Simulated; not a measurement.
# NbSi2: convergence and level of theory in optics

How far do the settings move the optical read-outs of NbSi2? The cell comes from an older database entry, whose edges can differ from later determinations, mostly by under a per cent.

Method: DFT, PBE, plane-wave PAW, default files, scalar-relativistic, independent-particle optical response without local fields.

### 1. Set-up

The structure is hexagonal, space group P6_222 (No. 180). The conventional cell has a = 4.819 Å, b = 4.819 Å, c = 6.592 Å, α = 90.00°, β = 90.00°, γ = 120.00°. Nearest to Nb lie 10 Si at 2.62 to 2.84 Å. Nearest to Si lie 5 Si at 2.57 to 2.84 Å and 5 Nb at 2.62 to 2.84 Å. Farther neighbours are not listed.

### 2. Spectrum

With the density converged, the vertical transitions are summed over the zone.

The input, input.yaml:

```yaml
crystal:
  lattice:
    - [4.819, 0.0, 0.0]
    - [-2.4095, 4.1733764208, 0.0]
    - [0.0, 0.0, 6.592]
  atoms:
    - { symbol: Nb, position: [0.0, 0.5, 0.1666666667] }
    - { symbol: Nb, position: [0.5, 0.5, 0.8333333333] }
    - { symbol: Nb, position: [0.5, 0.0, 0.5] }
    - { symbol: Si, position: [0.3198, 0.1599, 0.1666666667] }
    - { symbol: Si, position: [0.1599, 0.8401, 0.8333333333] }
    - { symbol: Si, position: [0.8401, 0.6802, 0.5] }
    - { symbol: Si, position: [0.6802, 0.8401, 0.1666666667] }
    - { symbol: Si, position: [0.8401, 0.1599, 0.8333333333] }
    - { symbol: Si, position: [0.1599, 0.3198, 0.5] }
kpoints:
  mp_grid: { grid: [6, 6, 4] }
scf:
  occupations: { method: fermi_dirac, width: 0.05 }
hamiltonian:
  xc: pbe
  pseudopotentials: { kind: paw }
output:
  optics:
    e_range: [0, 14]
    de: 0.05
    sigma: 0.15
    drude_damping: 0.1
    nscf_kmesh: { grid: [6, 6, 3] }
    bands: { spectra_wanted_up_to: 14 }
```

The run is started by

```console
> dft run input.yaml --threads 4 --pin off --max-ram 8192MiB --backend cpu --events-out ev --progress --plain --runs-dir out
```

Numbers of over 12 decimals in the logs are rounded to 6 here.

Output:

```text
[...]
Crystal: 9 atoms, lattice volume = 132.575 Å³
Basis set: ecut = 420 eV, 2555 PW (Γ)
Bands: 41, of which v1, the nominal top of the filled ones, is band 32 counted from 1 (31 counted from 0)
[...]
Space group: P6222 (ITA 180), of the structure as read, at distance tolerance 5.1e-5 Å
k-points: 21 of 144 (time reversal used)
[...]
SCF 1 converged in 8 iterations: F = -17476.741435 eV  dr2 = 2.62e-12
[...]
SCF converged after 8 iterations
Free energy (F): -17476.741435 eV
[...]
Fermi energy:    14.338085 eV
[...]
(head of the table of spectra)
# intraband_term = drude
# n_periodic_directions = 3
# eps1_interband_at_0(xx yy zz xy xz yz) = 101.208615 101.208615 53.242528 -0.000000 0.000000 -0.000000
# eps1_interband_at_0_completed(xx yy zz) = 101.266933 101.266933 53.296821
# k_sum = mesh_cells
# eps2_relative_error = 0.0010
# drude_weight_relative_error = 0.0206
# eps1_interband_at_0_relative_error = 0.0037
# f_sum_interband_n_eff(xx yy zz) = 50.020634 50.020634 49.762861
# f_sum_interband_n_eff_momentum_only(xx yy zz) = 50.864404 50.864404 50.414044
# fermi_ev = 14.340214
# fermi_mp_grid = 6 6 3
# fermi_mp_shift = 0 0 0
# occupation_method = fermi_dirac
# smearing_width_ev = 5e-2
# drude_damping_ev = 1e-1
# drude_plasma_energy_squared_ev2(xx yy zz xy xz yz) = 8.770176 8.770176 14.872409 0.000000 -0.000000 -0.000000
# drude_plasma_energy_ev(xx yy zz) = 2.961448 2.961448 3.856476
# f_sum_intraband_n_eff(xx yy zz) = 0.843248 0.843248 1.429975
# f_sum_n_eff(xx yy zz) = 50.863882 50.863882 51.192836 of n_electrons = 63.000000
```

The job ended after 3.7 min (4 threads of Arm Neoverse V1, shared host; peak memory 1.3 GiB; 15 min of CPU time).

This step gave:

```
main peak of the optical conductivity above 1 eV, first axis : 5.136 eV
Drude plasma energy, first axis                              : 2.961 eV
bands summed                                                 : 80
spectra valid up to                                          : 17.55 eV
program's estimate of the k-sum error in Im epsilon          : 0.1 %
electrons in the f-sum                                       : 50.86
```

The Im ε has structure finer than the step of the table below, so its rows give means over 0.25 eV, whole bins alone (the curve runs from 0.3 to 14 eV). Peaks (eV: height): E ∥ x or y 2.250: 33.5, 3.300: 25.6, 5.100: 25.8; E ∥ z 1.500: 27.4, 2.650: 25.4, 3.900: 32.3.

The Im ε by photon energy; means over each step:

| photon energy (eV) | E ∥ x or y | E ∥ z |
| --- | --- | --- |
| 0.50 | 45.9 | 35.3 |
| 0.75 | 17.5 | 16.0 |
| 1.00 | 17.6 | 11.4 |
| 1.25 | 18.1 | 15.9 |
| 1.50 | 16.8 | 25.6 |
| 1.75 | 18.4 | 20.3 |
| 2.00 | 26.3 | 21.1 |
| 2.25 | 32.6 | 22.4 |
| 2.50 | 29.0 | 24.5 |
| 2.75 | 24.2 | 24.4 |
| 3.00 | 22.0 | 21.7 |
| 3.25 | 24.9 | 20.5 |
| 3.50 | 23.9 | 20.6 |
| 3.75 | 21.0 | 27.8 |
| 4.00 | 19.2 | 31.1 |
| 4.25 | 17.5 | 27.8 |
| 4.50 | 18.7 | 25.9 |
| 4.75 | 20.5 | 23.6 |
| 5.00 | 24.1 | 23.0 |
| 5.25 | 23.7 | 20.6 |
| 5.50 | 20.2 | 18.7 |
| 5.75 | 18.0 | 18.2 |
| 6.00 | 15.7 | 16.2 |
| 6.25 | 14.1 | 13.9 |
| 6.50 | 12.0 | 11.4 |
| 6.75 | 10.4 | 8.90 |
| 7.00 | 9.30 | 6.96 |
| 7.25 | 7.84 | 5.93 |
| 7.50 | 6.69 | 5.50 |
| 7.75 | 5.47 | 4.69 |
| 8.00 | 4.61 | 4.18 |
| 8.25 | 4.18 | 3.90 |
| 8.50 | 3.84 | 3.61 |
| 8.75 | 3.28 | 3.34 |
| 9.00 | 2.69 | 2.96 |
| 9.25 | 2.34 | 2.44 |
| 9.50 | 2.08 | 2.10 |
| 9.75 | 1.89 | 1.92 |
| 10.00 | 1.63 | 1.65 |
| 10.25 | 1.43 | 1.50 |
| 10.50 | 1.26 | 1.36 |
| 10.75 | 1.13 | 1.29 |
| 11.00 | 1.07 | 1.23 |
| 11.25 | 1.01 | 1.04 |
| 11.50 | 0.908 | 0.889 |
| 11.75 | 0.783 | 0.790 |
| 12.00 | 0.729 | 0.712 |
| 12.25 | 0.703 | 0.617 |
| 12.50 | 0.656 | 0.536 |
| 12.75 | 0.588 | 0.485 |
| 13.00 | 0.541 | 0.448 |
| 13.25 | 0.484 | 0.429 |
| 13.50 | 0.446 | 0.418 |
| 13.75 | 0.417 | 0.402 |

### 3. Functional LDA

The cell stays as it is, so only the potential changes with the functional.

This step: DFT, LDA, plane-wave PAW, default files, scalar-relativistic, independent-particle optical response without local fields.

Changes to input.yaml since step 2:

```diff
@@ -20,3 +20,3 @@
 hamiltonian:
-  xc: pbe
+  xc: lda
   pseudopotentials: { kind: paw }
```

Output:

```text
[...]
Crystal: 9 atoms, lattice volume = 132.575 Å³
Basis set: ecut = 420 eV, 2555 PW (Γ)
Bands: 41, of which v1, the nominal top of the filled ones, is band 32 counted from 1 (31 counted from 0)
[...]
k-points: 21 of 144 (time reversal used)
[...]
SCF 1 converged in 8 iterations: F = -16985.351239 eV  dr2 = 2.54e-12
[...]
SCF converged after 8 iterations
Free energy (F): -16985.351239 eV
[...]
Fermi energy:    14.086976 eV
[...]
(head of the table of spectra)
# intraband_term = drude
# n_periodic_directions = 3
[...]
# eps1_interband_at_0_completed(xx yy zz) = 101.170783 101.170783 53.682647
# k_sum = mesh_cells
# eps2_relative_error = 0.0010
# drude_weight_relative_error = 0.0208
# eps1_interband_at_0_relative_error = 0.0037
# f_sum_interband_n_eff(xx yy zz) = 49.863374 49.863374 49.625459
# f_sum_interband_n_eff_momentum_only(xx yy zz) = 51.007554 51.007554 50.571171
# fermi_ev = 14.089262
# fermi_mp_grid = 6 6 3
# fermi_mp_shift = 0 0 0
# occupation_method = fermi_dirac
# smearing_width_ev = 5e-2
# drude_damping_ev = 1e-1
[...]
# drude_plasma_energy_ev(xx yy zz) = 2.954246 2.954246 3.838974
# f_sum_intraband_n_eff(xx yy zz) = 0.839152 0.839152 1.417025
# f_sum_n_eff(xx yy zz) = 50.702525 50.702525 51.042484 of n_electrons = 63.000000
```

It took 3.7 min on 4 threads; peak memory 1.4 GiB.

Numbers from this step:

| Item | Value |
| --- | --- |
| main peak of the optical conductivity above 1 eV, first axis | 5.105 eV |
| Drude plasma energy, first axis | 2.954 eV |
| spectra valid up to | 17.51 eV |
| electrons in the f-sum | 50.70 |

The runs together, line E ∥ x or y. Table of Im ε, E ∥ x or y by photon energy; read off at these points:

| photon energy (eV) | base run | functional LDA |
| --- | --- | --- |
| 0.500 | 43.6 | 43.5 |
| 0.750 | 16.2 | 16.5 |
| 1.000 | 17.9 | 18.2 |
| 1.250 | 18.2 | 18.5 |
| 1.500 | 16.7 | 16.9 |
| 1.750 | 18.0 | 18.5 |
| 2.000 | 26.2 | 27.1 |
| 2.250 | 33.5 | 33.7 |
| 2.500 | 28.9 | 28.8 |
| 2.750 | 24.1 | 24.0 |
| 3.000 | 21.5 | 22.2 |
| 3.250 | 25.4 | 26 |
| 3.300 | 25.6 | 25.9 |
| 3.500 | 24.0 | 23.7 |
| 3.750 | 20.9 | 20.9 |
| 4.000 | 19.2 | 19.0 |
| 4.250 | 17.3 | 17.3 |
| 4.500 | 18.8 | 18.9 |
| 4.750 | 20.4 | 20.6 |
| 5.000 | 24.3 | 25.1 |
| 5.100 | 25.8 | 26.0 |
| 5.250 | 23.8 | 23.2 |
| 5.500 | 20.2 | 20.3 |
| 5.750 | 18.1 | 17.9 |
| 6.000 | 15.7 | 15.7 |
| 6.250 | 14.1 | 14.1 |
| 6.500 | 12.0 | 11.8 |
| 6.750 | 10.3 | 10.3 |
| 7.000 | 9.33 | 9.03 |
| 7.250 | 7.81 | 7.58 |
| 7.500 | 6.70 | 6.50 |
| 7.750 | 5.45 | 5.25 |
| 8.000 | 4.59 | 4.46 |
| 8.250 | 4.17 | 4.10 |
| 8.500 | 3.85 | 3.79 |
| 8.750 | 3.29 | 3.19 |
| 9.000 | 2.67 | 2.61 |
| 9.250 | 2.33 | 2.27 |
| 9.500 | 2.08 | 2.03 |
| 9.750 | 1.89 | 1.84 |
| 10.000 | 1.62 | 1.59 |
| 10.250 | 1.43 | 1.41 |
| 10.500 | 1.25 | 1.22 |
| 10.750 | 1.13 | 1.11 |
| 11.000 | 1.07 | 1.07 |
| 11.250 | 1.01 | 1.01 |
| 11.500 | 0.912 | 0.882 |
| 11.750 | 0.780 | 0.773 |
| 12.000 | 0.725 | 0.722 |
| 12.250 | 0.706 | 0.701 |
| 12.500 | 0.658 | 0.651 |
| 12.750 | 0.583 | 0.579 |
| 13.000 | 0.545 | 0.534 |
| 13.250 | 0.481 | 0.477 |
| 13.500 | 0.446 | 0.441 |
| 13.750 | 0.417 | 0.417 |
| 14.000 | 0.380 | 0.377 |

The conductivity's main peak above 1 eV goes from 5.14 to 5.11 eV and the Drude plasma energy along the first axis goes from 2.96 to 2.95 eV, at about the same cost.

### 4. Functional r2SCAN

r2SCAN is a meta-GGA; through the kinetic-energy density it tends to open gaps somewhat over a GGA.

This step: DFT, r2SCAN, plane-wave PAW, default files, scalar-relativistic, independent-particle optical response without local fields.

Changes to input.yaml since step 3:

```diff
@@ -20,3 +20,3 @@
 hamiltonian:
-  xc: lda
+  xc: r2scan
   pseudopotentials: { kind: paw }
```

Output:

```text
[...]
Crystal: 9 atoms, lattice volume = 132.575 Å³
Basis set: ecut = 500 eV, 3355 PW (Γ), exchange–correlation on 144×144×200 points (64 copies of the dense FFT grid, shifted against one another)
Bands: 41, of which v1, the nominal top of the filled ones, is band 32 counted from 1 (31 counted from 0)
[...]
k-points: 21 of 144 (time reversal used)
[...]
SCF 1 converged in 10 iterations: F = -17530.095076 eV  dr2 = 3.20e-13
[...]
SCF converged after 10 iterations
Free energy (F): -17530.095076 eV
[...]
Fermi energy:    14.367189 eV
[...]
(head of the table of spectra)
# intraband_term = drude
# n_periodic_directions = 3
[...]
# eps1_interband_at_0_completed(xx yy zz) = 93.383700 93.383700 48.271444
# k_sum = mesh_cells
# eps2_relative_error = 0.0010
# drude_weight_relative_error = 0.0210
# eps1_interband_at_0_relative_error = 0.0037
# f_sum_interband_n_eff(xx yy zz) = 52.759771 52.759771 52.463237
# f_sum_interband_n_eff_momentum_only(xx yy zz) = 48.331510 48.331510 47.891470
# fermi_ev = 14.368932
# fermi_mp_grid = 6 6 3
# fermi_mp_shift = 0 0 0
# occupation_method = fermi_dirac
# smearing_width_ev = 5e-2
# drude_damping_ev = 1e-1
[...]
# drude_plasma_energy_ev(xx yy zz) = 3.044058 3.044058 3.978605
# f_sum_intraband_n_eff(xx yy zz) = 0.890949 0.890949 1.521979
# f_sum_n_eff(xx yy zz) = 53.650720 53.650720 53.985216 of n_electrons = 63.000000
```

Wall time 4.4 min (4 threads); peak memory 1.6 GiB.

This step gave:

```
main peak of the optical conductivity above 1 eV, first axis : 5.513 eV
Drude plasma energy, first axis                              : 3.044 eV
spectra valid up to                                          : 18.57 eV
electrons in the f-sum                                       : 53.65
```

The runs together, line E ∥ x or y. Table of Im ε, E ∥ x or y by photon energy; read off at these points:

| photon energy (eV) | base run | functional r2SCAN |
| --- | --- | --- |
| 0.500 | 43.6 | 47.7 |
| 0.750 | 16.2 | 15.7 |
| 1.000 | 17.9 | 14.9 |
| 1.250 | 18.2 | 16.7 |
| 1.500 | 16.7 | 15.7 |
| 1.750 | 18.0 | 15.0 |
| 2.000 | 26.2 | 19.2 |
| 2.250 | 33.5 | 27.7 |
| 2.400 | 31.1 | 31.2 |
| 2.500 | 28.9 | 30.4 |
| 2.750 | 24.1 | 25.4 |
| 3.000 | 21.5 | 21.1 |
| 3.250 | 25.4 | 19.3 |
| 3.300 | 25.6 | 19.9 |
| 3.500 | 24.0 | 22.9 |
| 3.750 | 20.9 | 22.3 |
| 4.000 | 19.2 | 19.5 |
| 4.250 | 17.3 | 18.1 |
| 4.500 | 18.8 | 16.2 |
| 4.750 | 20.4 | 16.7 |
| 5.000 | 24.3 | 18.1 |
| 5.100 | 25.8 | 18.7 |
| 5.250 | 23.8 | 20.2 |
| 5.500 | 20.2 | 23.7 |
| 5.750 | 18.1 | 19.7 |
| 6.000 | 15.7 | 17.7 |
| 6.250 | 14.1 | 16.0 |
| 6.500 | 12.0 | 14.2 |
| 6.750 | 10.3 | 12.8 |
| 7.000 | 9.33 | 10.8 |
| 7.250 | 7.81 | 9.72 |
| 7.500 | 6.70 | 8.93 |
| 7.750 | 5.45 | 7.55 |
| 8.000 | 4.59 | 6.50 |
| 8.250 | 4.17 | 5.33 |
| 8.500 | 3.85 | 4.54 |
| 8.750 | 3.29 | 4.16 |
| 9.000 | 2.67 | 3.79 |
| 9.250 | 2.33 | 3.25 |
| 9.500 | 2.08 | 2.68 |
| 9.750 | 1.89 | 2.38 |
| 10.000 | 1.62 | 2.15 |
| 10.250 | 1.43 | 1.96 |
| 10.500 | 1.25 | 1.71 |
| 10.750 | 1.13 | 1.47 |
| 11.000 | 1.07 | 1.31 |
| 11.250 | 1.01 | 1.19 |
| 11.500 | 0.912 | 1.08 |
| 11.750 | 0.780 | 1.03 |
| 12.000 | 0.725 | 0.966 |
| 12.250 | 0.706 | 0.850 |
| 12.500 | 0.658 | 0.743 |
| 12.750 | 0.583 | 0.708 |
| 13.000 | 0.545 | 0.682 |
| 13.250 | 0.481 | 0.637 |
| 13.500 | 0.446 | 0.564 |
| 13.750 | 0.417 | 0.531 |
| 14.000 | 0.380 | 0.474 |

The conductivity's main peak above 1 eV goes from 5.14 to 5.51 eV and the Drude plasma energy along the first axis goes from 2.96 to 3.04 eV, at about the same cost.

### 5. Cost and result

Times are for 4 threads of Arm Neoverse V1, shared host. The runs compared:

| no. | run | Drude plasma energy, first axis (eV) | main peak of the optical conductivity above 1 eV, first axis (eV) | time | memory (GiB) |
| --- | --- | --- | --- | --- | --- |
| 1 | spectrum | 2.961 | 5.136 | 3.7 min | 1.3 |
| 2 | functional LDA | 2.954 | 5.105 | 3.7 min | 1.4 |
| 3 | functional r2SCAN | 3.044 | 5.513 | 4.4 min | 1.6 |

### 6. Results

```yaml
main_peak_of_the_optical_conductivity_above_1_ev_first_axis: 5.14 eV
drude_plasma_energy_first_axis: 2.96 eV
```

What this shows: The Drude plasma energy along the first axis moves most in “functional r2SCAN” (+3 %). It changes by under 1 % in “functional LDA”. Along x the bare Drude plasma energy is 3.0 eV; Re ε first rises through zero at 0.68 eV, far lower, because interband transitions screen the carriers. Im ε is 19 there, so the loss peak at that energy is weak. Across the runs of step 5 the Drude plasma energy, first axis runs from 2.95 eV (functional LDA) to 3.04 eV (functional r2SCAN). In the base run ε includes the program's bounded estimate of what the bands above those summed add. The carriers' damping of 0.1 eV is typed, not computed; at 0.8 eV the carriers give 11 % of Im ε along the first axis; the rest comes from the sum over bands, which at low energy also holds close bands and the noise of the mesh. The Fermi-Dirac width of 0.05 eV acts as an electron temperature of 580 K in the carriers' term.

[Logs are printed without paths, hosts, clocks, repeated set-up lines and the standing remarks that a program may print on its own settings, such as how far it seeks lower states.]

[Hosts, paths, dates, database ids (printed as entryN), source tags and the programs' standing remarks are cut or masked in the printed files.]
